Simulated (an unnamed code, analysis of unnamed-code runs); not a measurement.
**NaS (P6_3/mmc), nudged elastic band: Na_i by the interstitialcy path (q = +1)**

Aim: the barrier of one jump in NaS (P6_3/mmc) at charge +1: Na_i by the interstitialcy path. The model is a cell of 32 host atoms with 1 Na put in; Na is the atom that moves.

Calculated with the unnamed code; plane-wave PAW DFT, PBEsol; nudged elastic band between two relaxed defect structures at fixed charge in a uniform background.

**1. The structure**

The cell holds 33 atoms: 17 Na and 16 S. Cell: a = 8.918 Å, b = 8.918 Å, c = 10.065 Å, α = 90.0°, β = 90.0°, γ = 120.0°. It derives from NaS (space group P6_3/mmc). Nearest the centre at fractional (0.002, 0.498, 0.875): Na33 at 1.26 Å, Na9 at 1.26 Å, S8 at 2.55 Å, S16 at 2.59 Å, S24 at 2.59 Å, Na12 at 2.85 Å, Na20 at 2.85 Å, Na28 at 2.89 Å. The cell carries charge +1.

The cell's shortest repeat is 8.9 Å.

**2. Relaxation of the start point, charge +1**

A barrier is counted from a minimum, so both ends are relaxed first. Small random displacements break the symmetry of the ideal sites, so that the defect can distort if it gains by it. The charge of +1 is set by the electron count, and a uniform background keeps the cell neutral.

Contents of qp1.start/input.yaml:

```yaml
crystal:
  lattice:
    - [8.91764407, 0.0, 0.0]
    - [-4.45882204, 7.72290631, 0.0]
    - [0.0, 0.0, 10.06536408]
  atoms:
    - { symbol: Na, position: [0.0, 0.0, 0.0] }
    - { symbol: Na, position: [0.0, 0.0, 0.5] }
    - { symbol: Na, position: [0.16666667, 0.33333333, 0.25] }
    - { symbol: Na, position: [0.33333333, 0.16666667, 0.75] }
    - { symbol: S, position: [0.16666667, 0.33333333, 0.6425377] }
    - { symbol: S, position: [0.33333333, 0.16666667, 0.1425377] }
    - { symbol: S, position: [0.33333333, 0.16666667, 0.3574623] }
    - { symbol: S, position: [0.16666667, 0.33333333, 0.8574623] }
    - { symbol: Na, position: [0.0, 0.5, 0.0] }
    - { symbol: Na, position: [0.0, 0.5, 0.5] }
    - { symbol: Na, position: [0.16666667, 0.83333333, 0.25] }
    - { symbol: Na, position: [0.33333333, 0.66666667, 0.75] }
    - { symbol: S, position: [0.16666667, 0.83333333, 0.6425377] }
    - { symbol: S, position: [0.33333333, 0.66666667, 0.1425377] }
    - { symbol: S, position: [0.33333333, 0.66666667, 0.3574623] }
    - { symbol: S, position: [0.16666667, 0.83333333, 0.8574623] }
    - { symbol: Na, position: [0.5, 0.0, 0.0] }
    - { symbol: Na, position: [0.5, 0.0, 0.5] }
    - { symbol: Na, position: [0.66666667, 0.33333333, 0.25] }
    - { symbol: Na, position: [0.83333333, 0.16666667, 0.75] }
    - { symbol: S, position: [0.66666667, 0.33333333, 0.6425377] }
    - { symbol: S, position: [0.83333333, 0.16666667, 0.1425377] }
    - { symbol: S, position: [0.83333333, 0.16666667, 0.3574623] }
    - { symbol: S, position: [0.66666667, 0.33333333, 0.8574623] }
    - { symbol: Na, position: [0.5, 0.5, 0.0] }
    - { symbol: Na, position: [0.5, 0.5, 0.5] }
    - { symbol: Na, position: [0.66666667, 0.83333333, 0.25] }
    - { symbol: Na, position: [0.83333333, 0.66666667, 0.75] }
    - { symbol: S, position: [0.66666667, 0.83333333, 0.6425377] }
    - { symbol: S, position: [0.83333333, 0.66666667, 0.1425377] }
    - { symbol: S, position: [0.83333333, 0.66666667, 0.3574623] }
    - { symbol: S, position: [0.66666667, 0.83333333, 0.8574623] }
    - { symbol: Na, position: [0.003374, 0.496626, 0.75] }
total_charge: 1
basis:
  ecutwfc: 420
  xc_grid: 2
hamiltonian:
  xc: pbesol
kpoints:
  mp_grid: { grid: [1, 1, 1] }
scf:
  occupations: { method: fixed }
  max_iter: 60
output:
  forces: true
relax:
  f_tol: 0.015
  max_steps: 70
  random_displacement: { amplitude: 0.03, seed: 2640 }
```

On the command line:

```sh
dft run input.yaml --threads 4 --pin off --max-ram 7536MiB --backend cpu --events-out ev --progress --plain --runs-dir out
```

Numbers of over 12 decimals in the logs are rounded to 6 here.

Output:

```text
[... repeated set-up lines and file paths are left out, and long positions are rounded to six places ...]
The last accepted step is kept in <dir> (removed where the run ends without a failure and the disk answers)
Engine: dft, x86_64-unknown-linux-gnu
Pseudopotentials: kind: paw
Pseudopotential: Na, paw, valence charge 9, recommended cutoff 420 eV (normal), Na.paw
Pseudopotential: S, paw, valence charge 6, recommended cutoff 420 eV (normal), S.paw
Functional definition: PBEsol
  exchange = pbesol_x
  correlation = pbesol_c
Crystal: 33 atoms, lattice volume = 693.203 Å³
Basis set: ecut = 420 eV, 13539 PW (Γ), exchange–correlation on 120×120×144 points (8 copies of the dense FFT grid, shifted against one another)
Bands: 157, of which v1, the nominal top of the filled ones, is band 124 counted from 1 (123 counted from 0)
Symmetry: 1 space group operations
k-points: 1
Non-local potential: Na, projectors of the file, l = 0: 3, l = 1: 2, l = 2: 1
Non-local potential: S, projectors of the file, l = 0: 2, l = 1: 2, l = 2: 2
PAW form: soft (Blöchl's): semilocal exchange-correlation on the pseudo side does not see the compensation charge
PAW frozen core: Na, regenerated for the run's functional, and the local potential with it (the file was generated under x = pbe(κ = 0.804, μ = 0.219515), c = pbe(β = 0.066725))
PAW frozen core: S, regenerated for the run's functional, and the local potential with it (the file was generated under x = pbe(κ = 0.804, μ = 0.219515), c = pbe(β = 0.066725))
PAW one-centre angular grid: Na, 110 points (default); XC on 64 Gauss nodes
PAW one-centre angular grid: S, 110 points (default); XC on 64 Gauss nodes
Initial density: superposition of atomic densities (neutral atoms scaled as one to the charged cell's electrons: chi_scale 0, normalization atom), corrected by the library's trained network
Initial wavefunctions: pseudopotential atomic-orbital guess
Functional: x = pbesol(κ = 0.804, μ = 0.123457), c = pbesol(β = 0.046)
SCF iter   1: F=—  HF=-39277.441144 eV  |F-HF|=—  |Δ(HF+E_count)|=         —  Δρ=6.56e-3  dr2=3.24e-1  ethr=1.77e-3  ⟨swp⟩=5.0  Hψ=449  notcnv=0  defer=31
preconditioner: auto → Resta (q_TF=auto, 2.299 Å⁻¹)  ε∞=3.3  [insulator: Δε(μ)=0.971 eV  Ē_g=9.873 eV  n_scr=144 (ndim 8)  ℏωp=14.9 eV  f_vac=0.024  ε∞_Penn≈3.3]
SCF iter   2: F=—  HF=-39277.343852 eV  |F-HF|=—  |Δ(HF+E_count)|=   9.73e-2  Δρ=2.54e-3  dr2=5.98e-2  ethr=1.31e-4  ⟨swp⟩=3.0  Hψ=275  notcnv=0  defer=31
SCF iter   3: F=—  HF=-39277.333899 eV  |F-HF|=—  |Δ(HF+E_count)|=   9.95e-3  Δρ=7.63e-4  dr2=6.30e-3  ethr=2.41e-5  ⟨swp⟩=3.0  Hψ=172  notcnv=0  defer=31
SCF iter   4: F=—  HF=-39277.335511 eV  |F-HF|=—  |Δ(HF+E_count)|=   1.61e-3  Δρ=2.45e-4  dr2=4.79e-4  ethr=2.54e-6  ⟨swp⟩=2.0  Hψ=238  notcnv=0  defer=31
SCF iter   5: F=—  HF=-39277.336737 eV  |F-HF|=—  |Δ(HF+E_count)|=   1.23e-3  Δρ=6.49e-5  dr2=5.95e-5  ethr=1.93e-7  ⟨swp⟩=2.0  Hψ=283  notcnv=0  defer=29
SCF iter   6: F=—  HF=-39277.336840 eV  |F-HF|=—  |Δ(HF+E_count)|=   1.03e-4  Δρ=1.70e-5  dr2=3.68e-6  ethr=2.27e-9  ⟨swp⟩=2.0  Hψ=472  notcnv=0
SCF iter   7: F=-39277.336846 eV  HF=-39277.336846 eV  |F-HF|=6.41e-7  |Δ(HF+E_count)|=   6.49e-6  Δρ=8.36e-6  dr2=1.19e-6  ethr=1.48e-9  ⟨swp⟩=2.0  Hψ=470  notcnv=0
SCF 1 converged in 7 iterations: F = -39277.336846 eV  dr2 = 1.19e-6
  greatest PAW one-centre occupation: 0.999 electrons in one spin orbital (limit 2), on the Na atom at site 32 (counted from 0), in its partial waves of l = 0
relax step   1: F+E_penalty+E_count = -39277.33684557 eV  Δ(F+E_penalty+E_count) = +0.000e0 eV  max|allowed force component| = 1.209e0 eV/Å  Δτ_max = 0.0000 Å  (7 SCF iters, dr2 threshold 5.63e-6 eV, accepted)
[... the SCF cycles and remarks between the steps are left out from here to the last step ...]
relax step   2: F+E_penalty+E_count = -39278.03867633 eV  Δ(F+E_penalty+E_count) = -7.018e-1 eV  max|allowed force component| = 4.523e-1 eV/Å  Δτ_max = 0.1949 Å  (5 SCF iters, dr2 threshold 9.13e-5 eV, accepted)
relax step   3: F+E_penalty+E_count = -39278.15515883 eV  Δ(F+E_penalty+E_count) = -1.165e-1 eV  max|allowed force component| = 5.021e-2 eV/Å  Δτ_max = 0.1999 Å  (6 SCF iters, dr2 threshold 1.28e-5 eV, accepted)
SCF iter   1: F=—  HF=-39278.161570 eV  |F-HF|=—  |Δ(HF+E_count)|=         —  Δρ=1.14e-3  dr2=8.71e-3  ethr=4.19e-5  ⟨swp⟩=5.0  Hψ=274  notcnv=0  defer=30
SCF iter   2: F=—  HF=-39278.159132 eV  |F-HF|=—  |Δ(HF+E_count)|=   2.44e-3  Δρ=6.05e-4  dr2=2.29e-3  ethr=3.51e-6  ⟨swp⟩=1.0  Hψ=166  notcnv=0  defer=30
SCF iter   3: F=—  HF=-39278.158252 eV  |F-HF|=—  |Δ(HF+E_count)|=   8.80e-4  Δρ=5.25e-5  dr2=2.00e-5  ethr=9.22e-7  ⟨swp⟩=2.0  Hψ=225  notcnv=0  defer=29
SCF iter   4: F=—  HF=-39278.159093 eV  |F-HF|=—  |Δ(HF+E_count)|=   8.41e-4  Δρ=1.87e-5  dr2=2.66e-6  ethr=8.08e-9  ⟨swp⟩=2.0  Hψ=254  notcnv=0  defer=27
SCF iter   5: F=—  HF=-39278.159094 eV  |F-HF|=—  |Δ(HF+E_count)|=   1.05e-6  Δρ=6.52e-6  dr2=4.87e-7  ethr=1.07e-9  ⟨swp⟩=2.0  Hψ=254  notcnv=0  defer=27
SCF iter   6: F=-39278.159094 eV  HF=-39278.159094 eV  |F-HF|=1.67e-10  |Δ(HF+E_count)|=   1.71e-8  Δρ=1.72e-6  dr2=3.61e-8  ethr=4.03e-11  ⟨swp⟩=4.0  Hψ=463  notcnv=0
SCF 4 converged in 6 iterations: F = -39278.159094 eV  dr2 = 3.61e-8
relax step   4: F+E_penalty+E_count = -39278.15909409 eV  Δ(F+E_penalty+E_count) = -3.935e-3 eV  max|allowed force component| = 5.439e-3 eV/Å  Δτ_max = 0.0242 Å  (6 SCF iters, accepted)
SCF converged after 6 iterations
Free energy (F): -39278.159094 eV
Harris-Foulkes:  -39278.159094 eV  (|F-HF|=1.67e-10)
Internal energy: -39278.159094 eV  (E = F + TS)
E sigma→0 (E₀):  -39278.159094 eV
Fermi energy:    4.147201 eV
--- Per-component energies (eV) ---
  E_band       = -3641.477785
  E_kinetic    = 3775.019163
  E_local      = -24360.366472  (includes V_loc(G=0)·N_el)
  E_nonlocal   = 2427.713820
  E_hartree    = 8751.332218
  E_xc         = -2193.564882
  E_vxc        = -2245.729836  (∫ρ·V_xc dr)
  E_paw        = -13654.168643  (= ΣΔE_a)
  E_vpaw       = -740.779328  (= ΣTr[D̂ρ^β])
  E_aug_tail   = -0.000378  (compensation charges beyond the density's cutoff)
  E_ewald      = -14026.044902
  E_core_change = 1.920983  (= ΣΔE_core)
  E_smearing   = -0.000000  (= −TS)
  E_closure    = -0.000000  (closes the sum)
  E_deformation_potential = 11.018318  (in the stress; not in F)
  Σ components = -39278.159094   (vs F -39278.159094, Δ=0.00e0)
--- Forces (eV/Å), atoms counted from 1 ---
  atom   1  Na    -0.00014863    -0.00005235     0.00010155
  atom   2  Na    -0.00048991    -0.00033341     0.00010048
  atom   3  Na    -0.00235795     0.00130539     0.00130101
  atom   4  Na    -0.00041040     0.00017119     0.00015794
  atom   5  S      0.00158454    -0.00065929     0.00101024
  atom   6  S      0.00005338     0.00042822     0.00088066
  atom   7  S      0.00060680    -0.00043679    -0.00117158
  atom   8  S      0.00186034    -0.00181665    -0.00150756
  atom   9  Na     0.00024997    -0.00004416    -0.00444868
  atom  10  Na    -0.00009880    -0.00014507     0.00457037
  atom  11  Na     0.00001631    -0.00273614    -0.00012448
  atom  12  Na     0.00188658     0.00222806    -0.00032196
  atom  13  S     -0.00076523     0.00197703     0.00034353
  atom  14  S      0.00069553     0.00110766     0.00071832
  atom  15  S      0.00078665    -0.00023356    -0.00097786
  atom  16  S      0.00163942     0.00359298    -0.00077478
  atom  17  Na     0.00023695    -0.00006042     0.00019250
  atom  18  Na     0.00070982    -0.00044717     0.00009597
  atom  19  Na     0.00223298     0.00135632    -0.00050066
  atom  20  Na    -0.00017506    -0.00285892    -0.00062596
  atom  21  S     -0.00217424    -0.00207705     0.00072467
  atom  22  S      0.00010277    -0.00077898     0.00100795
  atom  23  S      0.00015076    -0.00106080    -0.00062981
  atom  24  S     -0.00273066    -0.00141760    -0.00118855
  atom  25  Na     0.00002512     0.00083217     0.00033403
  atom  26  Na     0.00024096     0.00002160     0.00019386
  atom  27  Na    -0.00017967     0.00003312    -0.00000937
  atom  28  Na    -0.00220409     0.00150292    -0.00050282
  atom  29  S      0.00048258    -0.00087478     0.00543930
  atom  30  S     -0.00082601    -0.00037439     0.00105118
  atom  31  S     -0.00092987     0.00137997    -0.00158445
  atom  32  S      0.00027289     0.00042507    -0.00500075
  atom  33  Na    -0.00032985     0.00004191     0.00113904
  max |Σ_I F_I| component: 1.40e-5 eV/Å
--- Relaxed structure (4 steps of the walk, 4 accepted, 0 SCFs on fresh bases) ---
  F+E_penalty+E_count = -39278.15909409 eV   max|allowed force component| = 5.439e-3 eV/Å
  atoms:
    - { symbol: Na, position: [-0.000739, -0.000154, 0.005033] }
    - { symbol: Na, position: [-0.000688, -0.001063, 0.495407] }
    - { symbol: Na, position: [0.169388, 0.330447, 0.250032] }
    - { symbol: Na, position: [0.333477, 0.166411, 0.750210] }
    - { symbol: S, position: [0.162514, 0.336101, 0.642187] }
    - { symbol: S, position: [0.333380, 0.166335, 0.142805] }
    - { symbol: S, position: [0.333328, 0.166591, 0.357653] }
    - { symbol: S, position: [0.163682, 0.337471, 0.858353] }
    - { symbol: Na, position: [-0.000134, 0.499789, 0.037582] }
    - { symbol: Na, position: [0.000269, 0.499802, 0.462726] }
    - { symbol: Na, position: [0.169414, 0.838500, 0.250274] }
    - { symbol: Na, position: [0.354770, 0.677053, 0.750241] }
    - { symbol: S, position: [0.163822, 0.825746, 0.642151] }
    - { symbol: S, position: [0.333647, 0.666032, 0.143188] }
    - { symbol: S, position: [0.333996, 0.667326, 0.357232] }
    - { symbol: S, position: [0.162199, 0.825576, 0.858310] }
    - { symbol: Na, position: [0.499827, -0.001297, 0.005036] }
    - { symbol: Na, position: [0.501044, 0.000118, 0.495419] }
    - { symbol: Na, position: [0.661330, 0.330425, 0.250276] }
    - { symbol: Na, position: [0.822790, 0.145109, 0.750414] }
    - { symbol: S, position: [0.674327, 0.337697, 0.642106] }
    - { symbol: S, position: [0.832653, 0.166001, 0.143123] }
    - { symbol: S, position: [0.833667, 0.166078, 0.357167] }
    - { symbol: S, position: [0.674133, 0.336033, 0.858270] }
    - { symbol: Na, position: [0.500902, 0.500409, 0.005014] }
    - { symbol: Na, position: [0.500009, 0.500708, 0.495381] }
    - { symbol: Na, position: [0.666742, 0.833122, 0.250207] }
    - { symbol: Na, position: [0.822715, 0.677136, 0.750168] }
    - { symbol: S, position: [0.666766, 0.833278, 0.641383] }
    - { symbol: S, position: [0.833559, 0.667157, 0.143246] }
    - { symbol: S, position: [0.832820, 0.666148, 0.357294] }
    - { symbol: S, position: [0.666687, 0.833014, 0.859089] }
    - { symbol: Na, position: [0.000131, 0.499765, 0.750088] }
```

The job ended after 8.6 s (4 threads of Intel Xeon Platinum 8259CL at 2.50GHz (Skylake/Cascade Lake), shared host; peak memory 0.7 GiB; 30 s of CPU time).

Relaxation path:

```
step  energy less that of the first step (eV)  largest force component (eV/Å)
   1                                   0.0000                          1.2087
   2                                  -0.7018                          0.4523
   3                                  -0.8183                          0.0502
   4                                  -0.8222                          0.0054
```

The atoms that moved most (Å, from the sites as typed, ahead of the random displacement, the mean shift of all atoms taken out):

```
atom      dx      dy      dz  length
Na10   0.003  -0.001  -0.377   0.377
 Na9  -0.001  -0.001   0.376   0.376
Na12   0.145   0.081   0.000   0.166
Na20   0.002  -0.166   0.002   0.166
Na28  -0.142   0.082   0.000   0.164
 S21   0.049   0.035  -0.007   0.060
 S16  -0.006  -0.059   0.006   0.060
 S24   0.054   0.022   0.006   0.059
```

Final coordinates:

```xyz
33
Lattice="8.9176 0.0000 0.0000 -4.4588 7.7229 0.0000 0.0000 0.0000 10.0654" Properties=species:S:1:pos:R:3 pbc="T T T"
Na   -0.0059   -0.0012    0.0507
Na   -0.0014   -0.0082    4.9865
Na    0.0371    2.5520    2.5167
Na    2.2318    1.2852    7.5511
S    -0.0494    2.5957    6.4638
S     2.2313    1.2846    1.4374
S     2.2297    1.2866    3.5999
S    -0.0451    2.6063    8.6396
Na   -2.2297    3.8598    0.3783
Na   -2.2261    3.8599    4.6575
Na   -2.2279    6.4757    2.5191
Na    0.1449    5.2288    7.5515
S    -2.2209    6.3772    6.4635
S     0.0056    5.1437    1.4412
S     0.0030    5.1537    3.5957
S    -2.2347    6.3758    8.6392
Na    4.4631   -0.0100    0.0507
Na    4.4676    0.0009    4.9866
Na    4.4242    2.5518    2.5191
Na    6.6903    1.1207    7.5532
S     4.5077    2.6080    6.4630
S     6.6851    1.2820    1.4406
S     6.6938    1.2826    3.5950
S     4.5134    2.5952    8.6388
Na    2.2356    3.8646    0.0505
Na    2.2263    3.8669    4.9862
Na    2.2310    6.4341    2.5184
Na    4.3175    5.2295    7.5507
S     2.2305    6.4353    6.4558
S     4.4587    5.1524    1.4418
S     4.4566    5.1446    3.5963
S     2.2310    6.4333    8.6470
Na   -2.2272    3.8596    7.5499
```

Neighbours of Na33 at the end:

```
atom  distance (Å)
Na12         2.739
Na20         2.739
Na28         2.740
 S21         2.741
 S16         2.742
 S13         2.742
  S5         2.742
  S8         2.742
 S24         2.743
```

This step gave:

```yaml
free_energy: -39278.1591 eV
largest_move_from_the_ideal_geometry_of_this_structure_a_common_shift_of_the_far_atoms_taken_out: 0.3773 Å
```

The relaxation gained 0.822 eV and ended with a largest force component of 0.0054 eV/Å.

[end of part 1 of 4]

[Logs are printed without paths, hosts, clocks, repeated set-up lines and the standing remarks that a program may print on its own settings, such as how far it seeks lower states.]

[Hosts, paths, dates, database ids (printed as entryN), source tags and the programs' standing remarks are cut or masked in the printed files.]
